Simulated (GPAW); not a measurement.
## Optical spectrum of HfC, level by level

Aim: to see which settings the spectrum of HfC depends on, and what each costs. The cell comes from an older database entry, whose edges can differ from later determinations, mostly by under a per cent.

Method: DFT, PBE, plane-wave PAW (GPAW data sets), scalar-relativistic, RPA, optical limit, in GPAW 26.7.0.

This is a report of a sequence of runs, with most program output left out.

The database entry behind the starting cell differs from later determinations by our own check (about 0.2 % long), so it need not match the best structure at ambient conditions.

## (1) Starting point

Symmetry: Fm-3m, No. 225, cubic system. The conventional cell has a = 4.650 Å, b = 4.650 Å, c = 4.650 Å, α = 90.00°, β = 90.00°, γ = 90.00°. Nearest to Hf lie 6 C at 2.33 Å. Nearest to C lie 6 Hf at 2.33 Å. Farther neighbours are not listed.

## (2) Ground state

The self-consistent density comes first; it also tells whether there is a gap, which decides the occupations and the need for a Drude term.

This step: DFT, PBE, plane-wave PAW (GPAW data sets), scalar-relativistic, ground state (GPAW 26.7.0).

gs.py reads:

```python
from ase import Atoms
from ase.dft.bandgap import bandgap
from gpaw import GPAW, PW, FermiDirac

atoms = Atoms(['Hf', 'C'],
              cell=[[0.000000000000, 2.325000000000, 2.325000000000],
                    [2.325000000000, 0.000000000000, 2.325000000000],
                    [2.325000000000, 2.325000000000, 0.000000000000]],
              scaled_positions=[[0.500000000000, 0.500000000000, 0.500000000000],
                                [0.000000000000, 0.000000000000, 0.000000000000]],
              pbc=[True, True, True])
atoms.calc = GPAW(mode=PW(500), xc='PBE', kpts={'size': (8, 8, 8), 'gamma': True},
                  occupations=FermiDirac(0.05), maxiter=150, txt='gs.txt')
print('energy (eV)', atoms.get_potential_energy())
print('Fermi level (eV)', atoms.calc.get_fermi_level())
print('valence electrons', atoms.calc.get_number_of_electrons())
print('gap (eV)', bandgap(atoms.calc, output=None)[0])
print('direct gap (eV)', bandgap(atoms.calc, direct=True, output=None)[0])
atoms.calc.write('gs.gpw')
```

On the command line:

```console
OMP_NUM_THREADS=1 python gs.py
```

Elapsed: 6.3 s, on 1 thread of Arm Neoverse V2, shared host; peak memory 0.13 GiB.

Numbers from this step:

```
energy       : -18.57 eV
Fermi energy : 10.92 eV
electrons    : 16
```

There are states at the Fermi level within the smearing, so the occupations stay smeared and the carriers get a Drude term.

## (3) Bands for the response

The response needs many more empty bands than the density does.

This step: DFT, PBE, plane-wave PAW (GPAW data sets), scalar-relativistic, bands at fixed density (GPAW 26.7.0).

nscf.py reads:

```python
from ase.dft.bandgap import bandgap
from gpaw import GPAW, FermiDirac

calc = GPAW('gs.gpw').fixed_density(kpts={'size': (13, 13, 13), 'gamma': True}, nbands=29, convergence={'bands': 23},
                                    occupations=FermiDirac(0.05), txt='nscf.txt')
print('gap (eV)', bandgap(calc, output=None)[0])
print('direct gap (eV)', bandgap(calc, direct=True, output=None)[0])
print('top band over the Fermi level (eV)', min(calc.get_eigenvalues(kpt=k)[22] for k in range(len(calc.get_ibz_k_points()))) - calc.get_fermi_level())
calc.write('full.gpw', mode='all')
```

On the command line:

```console
OMP_NUM_THREADS=1 python nscf.py
```

It took 22 s on 1 thread; peak memory 0.18 GiB.

## (4) Dielectric function, RPA

Transitions between filled and empty bands, summed over the zone, give the optical response, so mesh, band count and broadening shape it.

The induced potential is part of this response.

This step: DFT, PBE, plane-wave PAW (GPAW data sets), scalar-relativistic, RPA, optical limit (GPAW 26.7.0).

df.py reads:

```python
from gpaw.response.df import DielectricFunction

df = DielectricFunction('full.gpw', frequencies={'type': 'nonlinear', 'domega0': 0.03, 'omega2': 8},
                        ecut=60,
                        eta=0.2,
                        nbands=23,
                        rate=0.1,
                        txt='df.txt')
for direction in ['x']:
    df.get_dielectric_function(xc='RPA', direction=direction, filename=f'df_{direction}.csv')
```

On the command line:

```console
OMP_NUM_THREADS=1 python df.py
```

The job ended after 7 s (1 thread; peak memory 0.24 GiB).

Sum at mesh points, not converged in k. Table of Im ε, E ∥ x by photon energy; read off at these points:

```csv
photon energy (eV),"Im ε, E ∥ x"
1,19.2
2,11.8
3,10.2
4,6.84
5,6.76
6,7.54
7,7.08
8,5.84
9,6.01
10,5.03
11,4.93
12,2.78
13,1.62
14,1.27
15,0.964
16,1.10
17,1.13
18,1.12
19,0.742
20,0.496
21,0.423
```

## (5) ALDA kernel

ALDA on top of RPA lets exchange and correlation respond too.

This step: DFT, PBE, plane-wave PAW (GPAW data sets), scalar-relativistic, linear-response TDDFT with the ALDA kernel, optical limit (GPAW 26.7.0).

df.py: that of step 4 with these lines changed.

```diff
@@ -9,2 +9,2 @@
 for direction in ['x']:
-    df.get_dielectric_function(xc='RPA', direction=direction, filename=f'df_{direction}.csv')
+    df.get_dielectric_function(xc='ALDA', direction=direction, filename=f'df_{direction}.csv')
```

On the command line:

```console
OMP_NUM_THREADS=1 python df.py
```

Run time: 7.4 s. Hardware: 1 thread; peak memory 0.43 GiB.

The runs together. Im ε against photon energy; read off at these points:

```csv
photon energy (eV),base run,ALDA kernel
1,19.2,19.2
2,11.8,11.8
3,10.2,10.2
4,6.84,6.84
5,6.76,6.77
6,7.54,7.55
7,7.08,7.10
8,5.84,5.87
9,6.01,5.97
10,5.03,4.98
11,4.93,4.96
12,2.78,2.78
13,1.62,1.66
14,1.27,1.32
15,0.964,1.01
16,1.10,1.11
17,1.13,1.16
18,1.12,1.09
19,0.742,0.732
20,0.496,0.477
21,0.423,0.423
```

## (6) Summary of results

In words: The carriers' damping of 0.1 eV is typed, not computed; it shapes the response at the lowest energies. Spin-orbit coupling is left out although heavy atoms are present. In this version of GPAW the matrix elements of the optical limit are incomplete, which can lower ε − 1 by up to a tenth where first-row anions or d states rule, and shift it by more in d metals. GPAW's carrier term has the form −ωp²/(ω + i·rate)², which damps like twice the rate and fails at low energy, so the curves leave the lowest energies out. In the base run the sum runs over mesh points 0.18 Å⁻¹ apart with no interpolation, so peaks are partly noise of the mesh, and the Drude plasma energy, a sum over the Fermi surface, isn't converged.

[Machine, clock and banner lines and Python warnings are left out of the logs.]

[Logs are printed without paths, hosts, clocks, repeated set-up lines and the standing remarks that a program may print on its own settings, such as how far it seeks lower states.]

[Hosts, paths, dates, database ids (printed as entryN), source tags and the programs' standing remarks are cut or masked in the printed files.]
